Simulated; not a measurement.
# Magnetic state of EuMn2As2 from several starts

Wanted: the moments of EuMn2As2 and the energy of each order that was tried.

Program: an electronic-structure code. Level of theory: PBEsol with U = 3.6 eV on Eu f; plane-wave spin-polarised DFT, collinear, default PAW files, self-consistent single point. Results are calculated unless marked as measured.

## 1. Starting point

It takes space group P-3m1 (No. 164, trigonal). Conventional cell: a = 4.287 Å, b = 4.287 Å, c = 7.225 Å, α = 90.00°, β = 90.00°, γ = 120.00°. Nearest to Eu lie 6 As at 3.11 Å. Nearest to Mn lie 4 As at 2.60 to 2.62 Å. Nearest to As lie 4 Mn at 2.60 to 2.62 Å and 3 Eu at 3.11 Å. Farther neighbours are not listed.

## 2. Run 1 (ferro +++)

The first start has every moment pointing the same way.

input.yaml reads:

```yaml
crystal:
  lattice:
    - [4.287, 0.0, 0.0]
    - [-2.1435, 3.712650906, 0.0]
    - [0.0, 0.0, 7.225]
  atoms:
    - { symbol: Eu, position: [0.0, 0.0, 0.0], spin: 7.0 }
    - { symbol: Mn, position: [0.3333333333, 0.6666666667, 0.62], spin: 3.5 }
    - { symbol: Mn, position: [0.6666666667, 0.3333333333, 0.38], spin: 3.5 }
    - { symbol: As, position: [0.3333333333, 0.6666666667, 0.26] }
    - { symbol: As, position: [0.6666666667, 0.3333333333, 0.74] }
magnetization:
  spin_polarized: true
kpoints:
  mp_grid: { grid: [10, 10, 6] }
hamiltonian:
  xc: pbesol
  hubbard:
    sites: [{ species: Eu, l: f, u_eff: 3.6 }]
    projectors: ortho-atomic
scf:
  occupations: { method: fermi_dirac, width: 0.05 }
  lower_state_search: "off"
checkpoint:
  write: ground.run
  compress: false
  write_wavefunctions: false
  write_every: 100000
```

On the command line:

```console
> dft run input.yaml --threads 4 --pin off --max-ram 8192MiB --backend cpu --events-out ev --progress --plain --runs-dir out
```

Numbers of over 12 decimals in the logs are rounded to 6 here.

Log:

```text
Engine: dft, aarch64-unknown-linux-gnu
Pseudopotentials: kind: paw
Pseudopotential: Eu, paw, valence charge 17, recommended cutoff 420 eV (normal), Eu.paw
Pseudopotential: Mn, paw, valence charge 15, recommended cutoff 420 eV (normal), Mn.paw
Pseudopotential: As, paw, valence charge 15, recommended cutoff 420 eV (normal), As.paw
Functional definition: PBEsol
  exchange = pbesol_x
  correlation = pbesol_c
Crystal: 5 atoms, lattice volume = 114.994 Å³
Basis set: ecut = 420 eV, 2251 PW (Γ)
Bands: 55, of which v1, the nominal top of the filled ones, is band 39 counted from 1 (38 counted from 0)
Symmetry: 12 space group operations
Space group: P-3m1 (ITA 164), of the structure as read, at distance tolerance 4.9e-5 Å
Magnetic group: BNS 164.85 (UNI 1315), of the structure as read, at distance tolerance 4.9e-5 Å
k-points: 72 of 600
Non-local potential: Eu, projectors of the file, l = 0: 3, l = 1: 2, l = 2: 2, l = 3: 3
Non-local potential: Mn, projectors of the file, l = 0: 3, l = 1: 2, l = 2: 3, l = 3: 1
Non-local potential: As, projectors of the file, l = 0: 2, l = 1: 2, l = 2: 3, l = 3: 1
PAW form: soft (Blöchl's): semilocal exchange-correlation on the pseudo side does not see the compensation charge
PAW frozen core: Eu, regenerated for the run's functional, and the local potential with it (the file was generated under x = pbe(κ = 0.804, μ = 0.219515), c = pbe(β = 0.066725))
PAW frozen core: Mn, regenerated for the run's functional, and the local potential with it (the file was generated under x = pbe(κ = 0.804, μ = 0.219515), c = pbe(β = 0.066725))
PAW frozen core: As, regenerated for the run's functional, and the local potential with it (the file was generated under x = pbe(κ = 0.804, μ = 0.219515), c = pbe(β = 0.066725))
PAW one-centre angular grid: Eu, 590 points (default); XC on 64 Gauss nodes
PAW one-centre angular grid: Mn, 590 points (default); XC on 64 Gauss nodes
PAW one-centre angular grid: As, 590 points (default); XC on 64 Gauss nodes
Initial density: superposition of atomic densities (chi_scale 0.1, normalization cell)
Starting moments: Σ|m| = 14 μB on 3 of 5 sites
Initial wavefunctions: pseudopotential atomic-orbital guess
Functional: x = pbesol(κ = 0.804, μ = 0.123457), c = pbesol(β = 0.046)
SCF iter   1: F=—  HF=-26027.060951 eV  |F-HF|=—  |Δ(HF+E_count)|=         —  Δρ=1.93e-1 (↑1.93e-1 ↓1.45e-1)  dr2=3.22e0  dr2_m=2.98e1  M=14.890 μB ∫|m|=15.145 μB  β_m=1.00  ethr=3.10e-3  ⟨swp⟩=5.8  Hψ=25867  notcnv=0  defer=5
preconditioner: auto → Kerker (q_TF=auto, 2.552 Å⁻¹)  [metal: Δε(μ)=0.001 eV  Ē_g=9.178 eV  σ=0.050 eV  W_gap=0.01  n_scr=34 (ndim 8)  ℏωp=21.6 eV  f_vac=0.002  D(μ)=9.03/eV (n_scr^D=98)]
spin=Collinear: Kerker preconditioning applied to the charge; magnetization (m = ρ↑ − ρ↓) channel mixes plain (no charge-response kernel on spin).
SCF iter   2: F=—  HF=-26019.674202 eV  |F-HF|=—  |Δ(HF+E_count)|=    7.39e0  Δρ=3.47e-2 (↑3.47e-2 ↓1.76e-2)  dr2=8.98e-1  dr2_m=6.06e-1  M=15.052 μB ∫|m|=15.388 μB  β_m=1.00  ethr=3.10e-3  ⟨swp⟩=3.3  Hψ=19017  notcnv=0  defer=545
SCF iter   3: F=—  HF=-26024.041451 eV  |F-HF|=—  |Δ(HF+E_count)|=    4.37e0  Δρ=9.61e-3 (↑9.61e-3 ↓7.09e-3)  dr2=3.35e-1  dr2_m=1.78e-2  M=15.116 μB ∫|m|=15.448 μB  β_m=1.00  ethr=1.17e-3  ⟨swp⟩=3.4  Hψ=18059  notcnv=0  defer=718
SCF iter   4: F=—  HF=-26025.705433 eV  |F-HF|=—  |Δ(HF+E_count)|=    1.66e0  Δρ=9.63e-3 (↑9.63e-3 ↓2.79e-3)  dr2=1.04e-1  dr2_m=2.77e-2  M=15.079 μB ∫|m|=15.412 μB  β_m=0.30  ethr=4.35e-4  ⟨swp⟩=3.1  Hψ=14990  notcnv=0  defer=715
SCF iter   5: F=—  HF=-26028.497366 eV  |F-HF|=—  |Δ(HF+E_count)|=    2.79e0  Δρ=2.09e-2 (↑2.09e-2 ↓1.13e-2)  dr2=9.33e-1  dr2_m=8.85e-2  M=15.468 μB ∫|m|=15.761 μB  β_m=1.00  ethr=1.35e-4  ⟨swp⟩=4.7  Hψ=21700  notcnv=0  defer=695
SCF iter   6: F=—  HF=-26028.855059 eV  |F-HF|=—  |Δ(HF+E_count)|=   3.58e-1  Δρ=6.19e-3 (↑6.19e-3 ↓4.54e-3)  dr2=1.38e-1  dr2_m=7.96e-3  M=15.467 μB ∫|m|=15.753 μB  β_m=1.00  ethr=1.35e-4  ⟨swp⟩=3.6  Hψ=18596  notcnv=0  defer=719
SCF iter   7: F=—  HF=-26029.153829 eV  |F-HF|=—  |Δ(HF+E_count)|=   2.99e-1  Δρ=5.46e-3 (↑5.46e-3 ↓3.21e-3)  dr2=9.39e-2  dr2_m=5.40e-3  M=15.503 μB ∫|m|=15.784 μB  β_m=0.30  ethr=1.35e-4  ⟨swp⟩=2.4  Hψ=14350  notcnv=0  defer=719
Mixer restart at iter 7: flushing history
spin-set hold released at iteration 7 (site moments contracting): the magnetisation degrees of freedom join the quasi-Newton model from the next iteration; the mixer history was flushed
SCF iter   8: F=—  HF=-26029.248337 eV  |F-HF|=—  |Δ(HF+E_count)|=   9.45e-2  Δρ=2.89e-3 (↑2.89e-3 ↓1.47e-3)  dr2=6.02e-3  dr2_m=3.83e-3  M=15.408 μB ∫|m|=15.695 μB  β_m=0.40  ethr=1.22e-4  ⟨swp⟩=2.6  Hψ=11911  notcnv=0  defer=715
SCF iter   9: F=—  HF=-26029.336326 eV  |F-HF|=—  |Δ(HF+E_count)|=   8.80e-2  Δρ=2.61e-3 (↑9.48e-4 ↓2.61e-3)  dr2=1.96e-2  dr2_m=1.67e-3  M=15.494 μB ∫|m|=15.771 μB  β_m=0.47  ethr=7.82e-6  ⟨swp⟩=2.1  Hψ=14562  notcnv=0  defer=713
SCF iter  10: F=—  HF=-26029.362647 eV  |F-HF|=—  |Δ(HF+E_count)|=   2.63e-2  Δρ=1.48e-3 (↑1.48e-3 ↓7.35e-4)  dr2=1.55e-3  dr2_m=1.13e-3  M=15.481 μB ∫|m|=15.756 μB  β_m=0.56  ethr=7.82e-6  ⟨swp⟩=2.7  Hψ=13609  notcnv=0  defer=713
SCF iter  11: F=—  HF=-26029.363188 eV  |F-HF|=—  |Δ(HF+E_count)|=   5.41e-4  Δρ=9.78e-4 (↑4.79e-4 ↓9.78e-4)  dr2=2.03e-3  dr2_m=4.44e-4  M=15.510 μB ∫|m|=15.782 μB  β_m=0.67  ethr=2.02e-6  ⟨swp⟩=2.0  Hψ=13347  notcnv=0  defer=713
SCF iter  12: F=—  HF=-26029.363204 eV  |F-HF|=—  |Δ(HF+E_count)|=   1.61e-5  Δρ=5.90e-4 (↑5.90e-4 ↓2.66e-4)  dr2=8.61e-4  dr2_m=1.20e-4  M=15.528 μB ∫|m|=15.797 μB  β_m=0.81  ethr=2.02e-6  ⟨swp⟩=2.0  Hψ=10231  notcnv=0  defer=713
SCF iter  13: F=—  HF=-26029.363145 eV  |F-HF|=—  |Δ(HF+E_count)|=   5.91e-5  Δρ=1.12e-4 (↑1.12e-4 ↓1.09e-4)  dr2=1.34e-4  dr2_m=8.76e-7  M=15.523 μB ∫|m|=15.792 μB  β_m=0.75  ethr=1.12e-6  ⟨swp⟩=1.8  Hψ=8370  notcnv=0  defer=713
SCF iter  14: F=—  HF=-26029.363133 eV  |F-HF|=—  |Δ(HF+E_count)|=   1.21e-5  Δρ=9.58e-5 (↑9.58e-5 ↓5.64e-5)  dr2=1.09e-5  dr2_m=4.39e-6  M=15.519 μB ∫|m|=15.788 μB  β_m=0.87  ethr=1.74e-7  ⟨swp⟩=1.7  Hψ=7989  notcnv=0  defer=713
SCF iter  15: F=—  HF=-26029.363134 eV  |F-HF|=—  |Δ(HF+E_count)|=   9.23e-7  Δρ=1.75e-5 (↑1.75e-5 ↓1.46e-5)  dr2=2.96e-6  dr2_m=5.39e-8  M=15.518 μB ∫|m|=15.787 μB  β_m=0.74  ethr=1.42e-8  ⟨swp⟩=2.1  Hψ=12295  notcnv=0  defer=713
SCF iter  16: F=—  HF=-26029.363132 eV  |F-HF|=—  |Δ(HF+E_count)|=   1.77e-6  Δρ=2.07e-5 (↑2.07e-5 ↓8.83e-6)  dr2=7.05e-7  dr2_m=1.38e-7  M=15.517 μB ∫|m|=15.787 μB  β_m=0.87  ethr=3.84e-9  ⟨swp⟩=2.0  Hψ=11585  notcnv=0  defer=713
SCF iter  17: F=—  HF=-26029.363132 eV  |F-HF|=—  |Δ(HF+E_count)|=   1.85e-7  Δρ=9.89e-6 (↑9.89e-6 ↓6.23e-6)  dr2=2.47e-7  dr2_m=3.82e-8  M=15.517 μB ∫|m|=15.787 μB  β_m=0.93  ethr=9.16e-10  ⟨swp⟩=2.0  Hψ=11521  notcnv=0  defer=713
SCF iter  18: F=-26029.363132 eV  HF=-26029.363132 eV  |F-HF|=4.32e-8  |Δ(HF+E_count)|=   1.17e-8  Δρ=6.06e-6 (↑6.06e-6 ↓2.13e-6)  dr2=5.75e-8  dr2_m=1.10e-8  M=15.517 μB ∫|m|=15.787 μB  ethr=1.30e-10  ⟨swp⟩=10.3  Hψ=26034  notcnv=0
SCF 1 converged in 18 iterations: F = -26029.363132 eV  dr2 = 5.75e-8
  greatest PAW one-centre occupation: 1.003 electrons in one spin orbital (limit 2), on the Mn atom at site 2 (counted from 0), in its partial waves of l = 1
SCF converged after 18 iterations
Magnetization: 15.5167 μB (46.2583 up, 30.7417 down)
Absolute magnetization: 15.7864 μB (∫|ρ↑−ρ↓|, with the PAW one-centre terms)
Spin contamination: 0.1840 ħ² per cell (⟨S²⟩ above its minimum at these occupations)
Per-site moments (μB) at R_I (Å): [(6.891044, 1.281733), (3.842801, 1.072913), (3.842801, 1.072913), (-0.048899, 1.072913), (-0.048899, 1.072913)]
Free energy (F): -26029.363132 eV
Harris-Foulkes:  -26029.363132 eV  (|F-HF|=4.32e-8)
Internal energy: -26029.316475 eV  (E = F + TS)
E sigma→0 (E₀):  -26029.339803 eV
Entropy (-TS):   -0.046657 eV (-9.331 meV/atom)
Fermi energy:    10.591372 eV
--- Per-component energies (eV) ---
  E_band       = -1075.178463
  E_kinetic    = 1157.304489
  E_local      = -10222.515526  (includes V_loc(G=0)·N_el)
  E_nonlocal   = -354.771322
  E_hartree    = 4688.301886
  E_xc         = -553.359414
  E_vxc        = -643.589219  (∫ρ·V_xc dr)
  E_hubbard    = 0.219514  (on-site DFT+U / exact-exchange correction)
  E_vhub       = -11.976514  (the Hubbard potential's part of the band-sum identity)
  E_paw        = -12426.892562  (= ΣΔE_a)
  E_vpaw       = -376.235009  (= ΣTr[D̂ρ^β])
  E_aug_tail   = -0.000006  (compensation charges beyond the density's cutoff)
  E_ewald      = -8320.462523
  E_core_change = 2.858989  (= ΣΔE_core)
  E_smearing   = -0.046657  (= −TS)
  E_closure    = -0.000000  (closes the sum)
  Σ components = -26029.363132   (vs F -26029.363132, Δ=0.00e0)
Occupation matrices written to <dir>
```

Wall time 22 s (4 threads of Arm Neoverse V2, shared host); peak memory 1 GiB; 80 s of CPU time.

In the SCF lines HF is the Harris–Foulkes energy and dr2 the Hartree energy of the density residual, in eV; the loop may stop once dr2 is under the threshold and the program's other checks hold. Hψ counts applications of the Hamiltonian.

Site moment by atom:

| atom | site moment (μB) |
| --- | --- |
| Eu1 | 6.89 |
| Mn2 | 3.84 |
| Mn3 | 3.84 |
| As4 | -0.05 |
| As5 | -0.05 |

The run ends ferromagnetic, with moments up to 6.89 μB.

## 3. Start 2: ferri ++−

Now an order with opposed moments, at the same cutoff and smearing.

input.yaml: that of step 2 with these lines changed.

```diff
@@ -8,3 +8,3 @@
     - { symbol: Mn, position: [0.3333333333, 0.6666666667, 0.62], spin: 3.5 }
-    - { symbol: Mn, position: [0.6666666667, 0.3333333333, 0.38], spin: 3.5 }
+    - { symbol: Mn, position: [0.6666666667, 0.3333333333, 0.38], spin: -3.5 }
     - { symbol: As, position: [0.3333333333, 0.6666666667, 0.26] }
```

Log:

```text
[...]
Crystal: 5 atoms, lattice volume = 114.994 Å³
Basis set: ecut = 420 eV, 2251 PW (Γ)
Bands: 55, of which v1, the nominal top of the filled ones, is band 39 counted from 1 (38 counted from 0)
Symmetry: 6 space group operations
[...]
k-points: 72 of 600 (time reversal used)
[...]
Starting moments: Σ|m| = 14 μB on 3 of 5 sites
[...]
SCF iter   1: F=—  HF=-26027.660371 eV  |F-HF|=—  |Δ(HF+E_count)|=         —  Δρ=1.93e-1 (↑1.93e-1 ↓1.46e-1)  dr2=3.08e0  dr2_m=3.00e1  M=7.168 μB ∫|m|=15.167 μB  β_m=1.00  ethr=3.10e-3  ⟨swp⟩=5.7  Hψ=26332  notcnv=0  defer=8
[...]
SCF iter  19: F=-26030.040199 eV  HF=-26030.040199 eV  |F-HF|=1.23e-9  |Δ(HF+E_count)|=   5.23e-8  Δρ=1.30e-6 (↑1.30e-6 ↓1.14e-6)  dr2=7.94e-9  dr2_m=3.30e-10  M=7.003 μB ∫|m|=15.547 μB  ethr=1.16e-10  ⟨swp⟩=1.3  Hψ=20286  notcnv=0
SCF 1 converged in 19 iterations: F = -26030.040199 eV  dr2 = 7.94e-9
[...]
SCF converged after 19 iterations
Magnetization: 7.0026 μB (42.0013 up, 34.9987 down)
Absolute magnetization: 15.5497 μB (∫|ρ↑−ρ↓|, with the PAW one-centre terms)
[...]
Per-site moments (μB) at R_I (Å): [(6.852192, 1.281733), (3.811939, 1.072913), (-3.818461, 1.072913), (-0.018722, 1.072913), (-0.023341, 1.072913)]
Free energy (F): -26030.040199 eV
[...]
Internal energy: -26030.032011 eV  (E = F + TS)
E sigma→0 (E₀):  -26030.036105 eV
Entropy (-TS):   -0.008188 eV (-1.638 meV/atom)
Fermi energy:    10.633260 eV
[...]
Occupation matrices written to <dir>
```

Elapsed: 39 s, on 4 threads; peak memory 1 GiB; 2.5 min of CPU time.

Site moment by atom:

| atom | site moment (μB) |
| --- | --- |
| Eu1 | 6.85 |
| Mn2 | 3.81 |
| Mn3 | -3.82 |
| As4 | -0.02 |
| As5 | -0.02 |

The run ends ferrimagnetic, with moments up to 6.85 μB, 135 meV an atom below the first run in free energy.

## 4. Start 3: antiferro q=(0,1/2,0) +−+−+−

Wavevectors q are in fractions of the reciprocal vectors of the first cell as typed.

The cell is doubled to 10 atoms to hold this order.

input.yaml, the sections that differ from step 3:

```yaml
crystal:
  lattice:
    - [4.287, 0.0, 0.0]
    - [-4.287, 7.425301812, 0.0]
    - [0.0, 0.0, 7.225]
  atoms:
    - { symbol: Eu, position: [0.0, 0.0, 0.0], spin: 7.0 }
    - { symbol: Eu, position: [0.0, 0.5, 0.0], spin: -7.0 }
    - { symbol: Mn, position: [0.3333333333, 0.3333333334, 0.62], spin: 3.5 }
    - { symbol: Mn, position: [0.3333333333, 0.8333333333, 0.62], spin: -3.5 }
    - { symbol: Mn, position: [0.6666666667, 0.1666666666, 0.38], spin: 3.5 }
    - { symbol: Mn, position: [0.6666666667, 0.6666666666, 0.38], spin: -3.5 }
    - { symbol: As, position: [0.3333333333, 0.3333333334, 0.26] }
    - { symbol: As, position: [0.3333333333, 0.8333333333, 0.26] }
    - { symbol: As, position: [0.6666666667, 0.1666666666, 0.74] }
    - { symbol: As, position: [0.6666666667, 0.6666666666, 0.74] }
kpoints:
  mp_grid: { grid: [10, 5, 6] }
# magnetization, hamiltonian, scf, checkpoint: as in step 3
```

Log:

```text
[...]
Crystal: 10 atoms, lattice volume = 229.988 Å³
Basis set: ecut = 420 eV, 4491 PW (Γ)
Bands: 110, of which v1, the nominal top of the filled ones, is band 77 counted from 1 (76 counted from 0)
Symmetry: 2 space group operations
[...]
k-points: 96 of 300 (time reversal used)
[...]
Starting moments: Σ|m| = 28 μB on 6 of 10 sites
[...]
Free energy (F): -52059.512090 eV
[...]
Internal energy: -52059.488242 eV  (E = F + TS)
E sigma→0 (E₀):  -52059.500166 eV
Entropy (-TS):   -0.023848 eV (-2.385 meV/atom)
Fermi energy:    10.552806 eV
[...]
Occupation matrices written to <dir>
[key lines of the parts left out:]
SCF converged after 20 iterations
Magnetization: 0.0000 μB (77.0000 up, 77.0000 down)
```

Elapsed: 3.6 min, on 4 threads; peak memory 4 GiB.

Site moment by atom:

| atom | site moment (μB) |
| --- | --- |
| Eu1 | 6.84 |
| Eu2 | -6.84 |
| Mn3 | 3.83 |
| Mn4 | -3.83 |
| Mn5 | 3.84 |
| Mn6 | -3.84 |
| As7 | 0.01 |
| As8 | -0.01 |
| As9 | 0.00 |
| As10 | 0.00 |

The run ends antiferromagnetic, with moments up to 6.84 μB, 78.6 meV an atom below the first run in free energy.

[end of part 1 of 2]

[Logs and program files are shortened in this print: banners, set-up blocks, solver, clock and traceback lines can be left out without a mark of their own.]

[Logs are printed without paths, hosts, clocks, repeated set-up lines and the standing remarks that a program may print on its own settings, such as how far it seeks lower states.]

[Hosts, paths, dates, database ids (printed as entryN), source tags and the programs' standing remarks are cut or masked in the printed files.]

[Where a cell is said to come from a database of computed structures, the database is the Materials Project.]
